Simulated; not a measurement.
## Bands, cutoff and cost in G0W0 for CaTiO3 (Perovskite)

How do accuracy and time trade against each other in G0W0 on CaTiO3 (Perovskite)?

Method: G0W0 on LDA, plane waves, PAW.

**1. Set-up**

It takes space group Pnma (No. 62, orthorhombic). Conventional cell: a = 5.440 Å, b = 7.639 Å, c = 5.380 Å, α = 90.00°, β = 90.00°, γ = 90.00°. Nearest to Ca lie 10 O at 2.36 to 3.05 Å. Ti has 6 O at 1.95 to 1.96 Å nearest. Nearest to O lie 2 Ti at 1.95 Å and 4 Ca at 2.36 to 3.05 Å. O has 2 Ti at 1.96 Å and 3 Ca at 2.38 to 2.66 Å nearest. Farther neighbours and most contacts between anions are not listed.

The cell and positions come from the Crystallography Open Database and are kept as given unless a step says otherwise. The default PAW set here is soft_2. Its files were made with PBE.

**2. 153 empty bands, screening to 45 eV**

G0W0 replaces the xc potential by the self-energy, built once from these orbitals. Only a window of levels is corrected, while the sums run over the empty bands that the input names.

Contents of input.yaml:

```yaml
crystal:
  lattice:
    - [5.44, 0.0, 0.0]
    - [0.0, 7.639, 0.0]
    - [0.0, 0.0, 5.38]
  atoms:
    - { symbol: Ca, position: [0.0356, 0.25, 0.00648] }
    - { symbol: Ca, position: [0.9644, 0.75, 0.99352] }
    - { symbol: Ca, position: [0.4644, 0.75, 0.50648] }
    - { symbol: Ca, position: [0.5356, 0.25, 0.49352] }
    - { symbol: Ti, position: [0.5, 0.0, 0.0] }
    - { symbol: Ti, position: [0.5, 0.5, 0.0] }
    - { symbol: Ti, position: [0.0, 0.0, 0.5] }
    - { symbol: Ti, position: [0.0, 0.5, 0.5] }
    - { symbol: O, position: [0.9839, 0.25, 0.5711] }
    - { symbol: O, position: [0.0161, 0.75, 0.4289] }
    - { symbol: O, position: [0.5161, 0.75, 0.0711] }
    - { symbol: O, position: [0.4839, 0.25, 0.9289] }
    - { symbol: O, position: [0.2888, 0.0373, 0.2897] }
    - { symbol: O, position: [0.7112, 0.5373, 0.7103] }
    - { symbol: O, position: [0.2112, 0.9627, 0.7897] }
    - { symbol: O, position: [0.7888, 0.4627, 0.2103] }
    - { symbol: O, position: [0.7112, 0.9627, 0.7103] }
    - { symbol: O, position: [0.2888, 0.4627, 0.2897] }
    - { symbol: O, position: [0.7888, 0.0373, 0.2103] }
    - { symbol: O, position: [0.2112, 0.5373, 0.7897] }
kpoints:
  mp_grid: { grid: [4, 2, 4] }
hamiltonian:
  xc: lda
scf:
  occupations: { method: fixed }
gw:
  n_empty_bands: 153
  ecut_chi: 45
  qp_bands: [v4, c4]
  qp_kpoints: band_edges
  screening: { model: contour_deformation }
```

The run is started by

```console
dft run input.yaml --threads 24 --pin off --max-ram 82944MiB --backend cuda --events-out ev --progress --plain --runs-dir out --devices 1 --max-vram 78GiB
```

Numbers of over 12 decimals in the logs are rounded to 6 here.

Output:

```text
GPUs: using 1 of 1 available (devices: 1).
Engine: dft, aarch64-unknown-linux-gnu
Pseudopotentials: kind: paw
Pseudopotential: Ca, paw, valence charge 10, recommended cutoff 420 eV (normal), Ca.paw
Pseudopotential: Ti, paw, valence charge 12, recommended cutoff 420 eV (normal), Ti.paw
Pseudopotential: O, paw, valence charge 6, recommended cutoff 420 eV (normal), O.paw
Functional definition: SPW92
  exchange = slater_x
  correlation = pw_c
[...]
Crystal: 20 atoms, lattice volume = 223.572 Å³
Basis set: ecut = 420 eV, 4351 PW (Γ)
Bands: 100, of which v1, the nominal top of the filled ones, is band 80 counted from 1 (79 counted from 0)
Symmetry: 8 space group operations
Space group: Pnma (ITA 62), of the structure as read, at distance tolerance 6.1e-5 Å
k-points: 18 of 32
Non-local potential: Ca, projectors of the file, l = 0: 3, l = 1: 2, l = 2: 2
Non-local potential: Ti, projectors of the file, l = 0: 3, l = 1: 2, l = 2: 3, l = 3: 1
Non-local potential: O, projectors of the file, l = 0: 2, l = 1: 2, l = 2: 1
PAW form: soft (Blöchl's): semilocal exchange-correlation on the pseudo side does not see the compensation charge
PAW frozen core: Ca, regenerated for the run's functional, and the local potential with it (the file was generated under x = pbe(κ = 0.804, μ = 0.219515), c = pbe(β = 0.066725))
PAW frozen core: Ti, regenerated for the run's functional, and the local potential with it (the file was generated under x = pbe(κ = 0.804, μ = 0.219515), c = pbe(β = 0.066725))
PAW frozen core: O, regenerated for the run's functional, and the local potential with it (the file was generated under x = pbe(κ = 0.804, μ = 0.219515), c = pbe(β = 0.066725))
PAW one-centre angular grid: Ca, 110 points (default); XC on 64 Gauss nodes
PAW one-centre angular grid: Ti, 590 points (default); XC on 64 Gauss nodes
PAW one-centre angular grid: O, 110 points (default); XC on 64 Gauss nodes
Initial density: superposition of atomic densities (neutral atoms: chi_scale 0, normalization atom), corrected by the library's trained network
Initial wavefunctions: pseudopotential atomic-orbital guess
[...]
Functional: x = slater, c = lda
SCF iter   1: F=—  HF=-23590.719344 eV  |F-HF|=—  |Δ(HF+E_count)|=         —  Δρ=2.01e-2  dr2=8.55e-1  ethr=1.77e-3  ⟨swp⟩=4.1  Hψ=6317  notcnv=0  defer=286
preconditioner: auto → Resta (q_TF=auto, 2.580 Å⁻¹)  ε∞=5.5  [insulator: Δε(μ)=2.080 eV  Ē_g=12.839 eV  n_scr=58 (ndim 8)  ℏωp=27.2 eV  f_vac=0.000  ε∞_Penn≈5.5]
SCF iter   2: F=—  HF=-23590.570433 eV  |F-HF|=—  |Δ(HF+E_count)|=   1.49e-1  Δρ=1.03e-2  dr2=1.87e-1  ethr=5.34e-4  ⟨swp⟩=2.0  Hψ=2827  notcnv=0  defer=286
SCF iter   3: F=—  HF=-23590.534095 eV  |F-HF|=—  |Δ(HF+E_count)|=   3.63e-2  Δρ=3.18e-3  dr2=1.64e-2  ethr=1.17e-4  ⟨swp⟩=2.1  Hψ=2261  notcnv=0  defer=286
SCF iter   4: F=—  HF=-23590.529639 eV  |F-HF|=—  |Δ(HF+E_count)|=   4.46e-3  Δρ=8.16e-4  dr2=1.05e-3  ethr=1.02e-5  ⟨swp⟩=2.3  Hψ=2464  notcnv=0  defer=317
SCF iter   5: F=—  HF=-23590.529467 eV  |F-HF|=—  |Δ(HF+E_count)|=   1.72e-4  Δρ=1.19e-4  dr2=2.67e-5  ethr=6.55e-7  ⟨swp⟩=2.3  Hψ=2488  notcnv=0  defer=258
SCF iter   6: F=—  HF=-23590.529474 eV  |F-HF|=—  |Δ(HF+E_count)|=   7.11e-6  Δρ=8.34e-5  dr2=1.28e-5  ethr=1.67e-8  ⟨swp⟩=2.0  Hψ=2489  notcnv=0  defer=255
SCF iter   7: F=—  HF=-23590.529472 eV  |F-HF|=—  |Δ(HF+E_count)|=   2.20e-6  Δρ=2.42e-5  dr2=1.12e-6  ethr=7.98e-9  ⟨swp⟩=2.0  Hψ=2385  notcnv=0  defer=255
SCF iter   8: F=-23590.529472 eV  HF=-23590.529472 eV  |F-HF|=2.44e-8  |Δ(HF+E_count)|=   1.34e-7  Δρ=4.55e-6  dr2=5.69e-8  ethr=6.25e-11  ⟨swp⟩=11.4  Hψ=8095  notcnv=0
SCF 1 converged in 8 iterations: F = -23590.529472 eV  dr2 = 5.69e-8
  greatest PAW one-centre occupation: 0.999 electrons in one spin orbital (limit 2), on the Ti atom at site 7 (counted from 0), in its partial waves of l = 0
[...]
NSCF: frozen V_eff on 18 k-points
[...]
SCF converged after 8 iterations
[...]
11    77      8.3043   -25.3911     5.0018   -20.5086  0.7262     8.4233     8.4236  root
    11    78      8.3043   -25.3911     5.0018   -20.5086  0.7262     8.4233     8.4236  root
    11    79      8.4240   -25.3873     4.9427   -20.5758  0.7280     8.5549     8.5553  root
    11    80      8.4240   -25.3873     4.9427   -20.5758  0.7280     8.5549     8.5553  root
    11    81     12.0743   -14.0259    -6.2503   -22.4084  0.7225    14.3708    14.2066  root ?
    11    82     12.0743   -14.0259    -6.2503   -22.4084  0.7225    14.3708    14.2066  root ?
    11    83     12.1140   -14.1333    -6.2028   -22.4621  0.7221    14.4052    14.2400  root ?
    11    84     12.1140   -14.1333    -6.2028   -22.4621  0.7221    14.4052    14.2400  root ?
    12    77      8.2352   -25.6349     4.9063   -20.8998  0.7301     8.4058     8.4063  root
    12    78      8.2352   -25.6349     4.9063   -20.8998  0.7301     8.4058     8.4063  root
    12    79      8.4402   -25.5549     4.9763   -20.7083  0.7275     8.5695     8.5699  root
    12    80      8.4402   -25.5549     4.9763   -20.7083  0.7275     8.5695     8.5699  root
    12    81     11.8962   -14.0530    -6.0084   -22.1878  0.7269    14.1719    14.0226  root ?
    12    82     11.8962   -14.0530    -6.0084   -22.1878  0.7269    14.1719    14.0226  root ?
    12    83     12.0395   -14.3013    -6.1146   -22.5396  0.7220    14.3192    14.1632  root ?
    12    84     12.0395   -14.3013    -6.1146   -22.5396  0.7220    14.3192    14.1632  root ?
    13    77      8.1913   -25.7534     4.7588   -21.2056  0.7340     8.4014     8.4023  root
    13    78      8.1913   -25.7534     4.7588   -21.2056  0.7340     8.4014     8.4023  root
    13    79      8.5435   -25.5263     4.9995   -20.6589  0.7285     8.6752     8.6755  root
    13    80      8.5435   -25.5263     4.9995   -20.6589  0.7285     8.6752     8.6755  root
    13    81     11.3940   -13.5524    -6.0405   -21.7537  0.7353    13.7019    13.5547  root ?
    13    82     11.3940   -13.5524    -6.0405   -21.7537  0.7353    13.7019    13.5547  root ?
    13    83     12.3719   -14.4832    -6.2887   -22.8906  0.7150    14.6599    14.4907  root ?
    13    84     12.3719   -14.4832    -6.2887   -22.8906  0.7150    14.6599    14.4907  root ?
    14    77      8.3772   -26.0593     4.9144   -21.3293  0.7356     8.5609     8.5616  root
    14    78      8.3772   -26.0593     4.9144   -21.3293  0.7356     8.5609     8.5616  root
    14    79      8.6545   -25.6406     5.0004   -20.7838  0.7293     8.7977     8.7981  root
    14    80      8.6545   -25.6406     5.0004   -20.7838  0.7293     8.7977     8.7981  root
    14    81     11.1204   -13.0859    -6.2117   -21.4944  0.7395    13.4747    13.3172  root ?
    14    82     11.1204   -13.0859    -6.2117   -21.4944  0.7395    13.4747    13.3172  root ?
    14    83     12.4131   -14.8392    -6.2117   -23.2189  0.7188    14.7619    14.5812  root ?
    14    84     12.4131   -14.8392    -6.2117   -23.2189  0.7188    14.7619    14.5812  root ?
    15    77      8.3546   -25.4917     5.0119   -20.5958  0.7263     8.4703     8.4706  root
    15    78      8.3546   -25.4917     5.0119   -20.5958  0.7263     8.4703     8.4706  root
    15    79      8.3546   -25.4917     5.0119   -20.5958  0.7263     8.4703     8.4706  root
    15    80      8.3546   -25.4917     5.0119   -20.5958  0.7263     8.4703     8.4706  root
    15    81     12.3271   -13.7582    -6.4906   -22.3819  0.7186    14.6320    14.4602  root ?
    15    82     12.3271   -13.7582    -6.4906   -22.3819  0.7186    14.6320    14.4602  root ?
    15    83     12.3271   -13.7582    -6.4906   -22.3819  0.7186    14.6320    14.4602  root ?
    15    84     12.3271   -13.7582    -6.4906   -22.3819  0.7186    14.6320    14.4602  root ?
    16    77      8.3378   -25.3775     4.9955   -20.4971  0.7262     8.4527     8.4529  root
    16    78      8.3378   -25.3775     4.9955   -20.4971  0.7262     8.4527     8.4529  root
    16    79      8.3378   -25.3775     4.9955   -20.4971  0.7262     8.4527     8.4529  root
    16    80      8.3378   -25.3775     4.9955   -20.4971  0.7262     8.4527     8.4529  root
    16    81     12.0977   -14.1087    -6.2088   -22.4456  0.7224    14.3901    14.2256  root ?
    16    82     12.0977   -14.1087    -6.2088   -22.4456  0.7224    14.3901    14.2256  root ?
    16    83     12.0977   -14.1087    -6.2088   -22.4456  0.7224    14.3901    14.2256  root ?
    16    84     12.0977   -14.1087    -6.2088   -22.4456  0.7224    14.3901    14.2256  root ?
    17    77      8.3373   -25.3215     4.9752   -20.4654  0.7261     8.4561     8.4564  root
    17    78      8.3373   -25.3215     4.9752   -20.4654  0.7261     8.4561     8.4564  root
    17    79      8.3373   -25.3215     4.9752   -20.4654  0.7261     8.4561     8.4564  root
    17    80      8.3373   -25.3215     4.9752   -20.4654  0.7261     8.4561     8.4564  root
    17    81     11.9942   -14.2726    -6.0903   -22.4927  0.7237    14.2811    14.1240  root ?
    17    82     11.9942   -14.2726    -6.0903   -22.4927  0.7237    14.2811    14.1240  root ?
    17    83     11.9942   -14.2726    -6.0903   -22.4927  0.7237    14.2811    14.1240  root ?
    17    84     11.9942   -14.2726    -6.0903   -22.4927  0.7237    14.2811    14.1240  root ?
```

The job ended after 10 s (1 × NVIDIA GB200 (shared by 2 runs) with 24 threads of Arm Neoverse V2, shared host; peak memory 1.6 GiB).

Numbers from this step:

```yaml
bands_summed: 233
rpa_eps_infinity_on_this_mesh_eigenvalues: 6.331, 6.447, 6.593
plane_waves_in_the_screening_matrix: 145
q_points_in_the_mesh: 32
g0w0_gap_on_the_mesh: 4.274 eV
k_of_the_valence_top: 0, 0, 0
k_of_the_conduction_bottom: 0, 0, 0
starting_gap_on_the_mesh: 2.334 eV
z_at_the_valence_top: 0.7389
z_at_the_conduction_bottom: 0.7437
least_direct_g0w0_gap_on_the_computed_points: 4.274 eV
```

The gap on the mesh goes from 2.33 eV to 4.27 eV, a correction of +1.94 eV. The program marks an edge row as in doubt. Between the two edge states, bare exchange in place of the xc potential would open the gap by 12.59 eV, and correlation takes back 10.66 eV.

**3. 433 empty bands, screening to 90 eV**

Another rung: the empty bands reach about as high as the screening cutoff, so the two stay in balance.

input.yaml: that of step 2 with these lines changed.

```diff
@@ -33,4 +33,4 @@
 gw:
-  n_empty_bands: 153
-  ecut_chi: 45
+  n_empty_bands: 433
+  ecut_chi: 90
   qp_bands: [v4, c4]
```

Output:

```text
GPUs: using 1 of 1 available (devices: 1).
[...]
Crystal: 20 atoms, lattice volume = 223.572 Å³
Basis set: ecut = 420 eV, 4351 PW (Γ)
Bands: 100, of which v1, the nominal top of the filled ones, is band 80 counted from 1 (79 counted from 0)
Symmetry: 8 space group operations
[...]
k-points: 18 of 32
[...]
SCF iter   1: F=—  HF=-23590.719344 eV  |F-HF|=—  |Δ(HF+E_count)|=         —  Δρ=2.01e-2  dr2=8.55e-1  ethr=1.77e-3  ⟨swp⟩=4.1  Hψ=6317  notcnv=0  defer=286
[...]
SCF iter   8: F=-23590.529472 eV  HF=-23590.529472 eV  |F-HF|=2.44e-8  |Δ(HF+E_count)|=   1.34e-7  Δρ=4.55e-6  dr2=5.69e-8  ethr=6.25e-11  ⟨swp⟩=11.4  Hψ=8095  notcnv=0
SCF 1 converged in 8 iterations: F = -23590.529472 eV  dr2 = 5.69e-8
[...]
NSCF: frozen V_eff on 18 k-points
[...]
SCF converged after 8 iterations
[...]
10    84     12.0096   -14.2310    -6.5046   -22.4102  0.7162    13.7651    13.6842  root
    11    77      8.3043   -25.3911     4.8042   -20.5086  0.7180     8.2260     8.2261  root
    11    78      8.3043   -25.3911     4.8042   -20.5086  0.7180     8.2260     8.2261  root
    11    79      8.4240   -25.3873     4.7440   -20.5758  0.7196     8.3566     8.3567  root
    11    80      8.4240   -25.3873     4.7440   -20.5758  0.7196     8.3566     8.3567  root
    11    81     12.0743   -14.0259    -6.6941   -22.4084  0.7149    13.8469    13.7628  root
    11    82     12.0743   -14.0259    -6.6941   -22.4084  0.7149    13.8469    13.7628  root
    11    83     12.1140   -14.1333    -6.6445   -22.4621  0.7144    13.8823    13.7983  root
[...]
17    81     11.9942   -14.2726    -6.5368   -22.4927  0.7160    13.7590    13.6775  root
    17    82     11.9942   -14.2726    -6.5368   -22.4927  0.7160    13.7590    13.6775  root
    17    83     11.9942   -14.2726    -6.5368   -22.4927  0.7160    13.7590    13.6775  root
    17    84     11.9942   -14.2726    -6.5368   -22.4927  0.7160    13.7590    13.6775  root
```

Run time: 17 s. Hardware: 1 × NVIDIA GB200 (shared by 2 runs) with 24 threads; peak memory 2.6 GiB; 51 s of CPU time.

This step gave:

```
bands summed                                 : 513
RPA ε∞ on this mesh (eigenvalues)            : 6.289, 6.400, 6.546
plane waves in the screening matrix          : 427
q-points in the mesh                         : 32
G0W0 gap on the mesh                         : 4.039 eV
k of the valence top                         : 0, 0, 0
k of the conduction bottom                   : 0, 0, 0
starting gap on the mesh                     : 2.334 eV
Z at the valence top                         : 0.7308
Z at the conduction bottom                   : 0.7371
least direct G0W0 gap on the computed points : 4.039 eV
```

Against the run with 4×2×4 mesh, 153 empty bands, screening to 45 eV, the gap moves by −0.23 eV.

**4. 932 empty bands, screening to 150 eV**

input.yaml: that of step 3 with these lines changed.

```diff
@@ -33,4 +33,4 @@
 gw:
-  n_empty_bands: 433
-  ecut_chi: 90
+  n_empty_bands: 932
+  ecut_chi: 150.0
   qp_bands: [v4, c4]
```

Output:

```text
GPUs: using 1 of 1 available (devices: 1).
[...]
Crystal: 20 atoms, lattice volume = 223.572 Å³
Basis set: ecut = 420 eV, 4351 PW (Γ)
Bands: 100, of which v1, the nominal top of the filled ones, is band 80 counted from 1 (79 counted from 0)
Symmetry: 8 space group operations
[...]
k-points: 18 of 32
[...]
11    82     12.0743   -14.0259    -6.9652   -22.4084  0.7107    13.5475    13.4917  root
    11    83     12.1140   -14.1333    -6.9166   -22.4621  0.7102    13.5819    13.5262  root
[...]
17    81     11.9942   -14.2726    -6.8105   -22.4927  0.7119    13.4577    13.4038  root
    17    82     11.9942   -14.2726    -6.8105   -22.4927  0.7119    13.4577    13.4038  root
    17    83     11.9942   -14.2726    -6.8105   -22.4927  0.7119    13.4577    13.4038  root
    17    84     11.9942   -14.2726    -6.8105   -22.4927  0.7119    13.4577    13.4038  root
[key lines of the parts left out:]
SCF converged after 8 iterations
```

The job ended after 46 s (1 × NVIDIA GB200 (shared by 2 runs) with 24 threads; peak memory 5 GiB; 2.2 min of CPU time).

Numbers from this step:

| Quantity | Value |
| --- | --- |
| bands summed | 1012 |
| RPA ε∞ on this mesh (eigenvalues) | 6.215, 6.327, 6.471 |
| plane waves in the screening matrix | 923 |
| G0W0 gap on the mesh | 4.057 eV |
| k of the valence top | 0, 0, 0 |
| k of the conduction bottom | 0, 0, 0 |
| starting gap on the mesh | 2.334 eV |
| least direct G0W0 gap on the computed points | 4.057 eV |

Against the run with 4×2×4 mesh, 433 empty bands, screening to 90 eV, the gap moves by +0.018 eV.

**5. Changing the k mesh: 2×2×2 mesh, 433 empty bands, screening to 90 eV**

Only the mesh changes. It samples the long-range screening, which converges on its own terms. Bands and cutoff differ from the step before, so it is read against an earlier run that matches them.

input.yaml: that of step 4 with these lines changed.

```diff
@@ -27,3 +27,3 @@
 kpoints:
-  mp_grid: { grid: [4, 2, 4] }
+  mp_grid: { grid: [2, 2, 2] }
 hamiltonian:
@@ -33,4 +33,4 @@
 gw:
-  n_empty_bands: 932
-  ecut_chi: 150.0
+  n_empty_bands: 433
+  ecut_chi: 90
   qp_bands: [v4, c4]
```

Output:

```text
GPUs: using 1 of 1 available (devices: 1).
[...]
Crystal: 20 atoms, lattice volume = 223.572 Å³
Basis set: ecut = 420 eV, 4351 PW (Γ)
Bands: 100, of which v1, the nominal top of the filled ones, is band 80 counted from 1 (79 counted from 0)
Symmetry: 8 space group operations
[...]
k-points: 8
[...]
5    83     12.3920   -14.8254    -6.7122   -23.2363  0.7077    14.1910    14.0907  root ?
     5    84     12.3920   -14.8254    -6.7122   -23.2363  0.7077    14.1910    14.0907  root ?
[...]
7    81     11.9729   -14.2703    -6.5815   -22.5039  0.7127    13.7111    13.6250  root
     7    82     11.9729   -14.2703    -6.5815   -22.5039  0.7127    13.7111    13.6250  root
     7    83     11.9729   -14.2703    -6.5815   -22.5039  0.7127    13.7111    13.6250  root
     7    84     11.9729   -14.2703    -6.5815   -22.5039  0.7127    13.7111    13.6250  root
[key lines of the parts left out:]
SCF converged after 8 iterations
```

Run time: 4.3 s. Hardware: 1 × NVIDIA GB200 (shared by 2 runs) with 24 threads; peak memory 1.8 GiB.

This step gave:

| Item | Value |
| --- | --- |
| bands summed | 513 |
| RPA ε∞ on this mesh (eigenvalues) | 6.751, 7.209, 7.638 |
| plane waves in the screening matrix | 427 |
| G0W0 gap on the mesh | 3.974 eV |
| k of the valence top | 0, 0, 0 |
| k of the conduction bottom | 0, 0, 0 |
| starting gap on the mesh | 2.295 eV |
| least direct G0W0 gap on the computed points | 3.974 eV |

Against the run with 4×2×4 mesh, 433 empty bands, screening to 90 eV, the gap moves by −0.07 eV, while the start moved by −0.04 eV.

[end of part 1 of 2]

[Paths, hosts, dates, memory and timing lines, banners, echoed tables and standing remarks are left out of the program output.]

[Logs are printed without paths, hosts, clocks, repeated set-up lines and the standing remarks that a program may print on its own settings, such as how far it seeks lower states.]

[Runs of the session that timed out or met a known fault of the program may be left out.]

[Cells called generated may have been cut or substituted from an entry of the Crystallography Open Database or the Materials Project.]

[Hosts, paths, dates, database ids (printed as entryN), source tags and the programs' standing remarks are cut or masked in the printed files.]
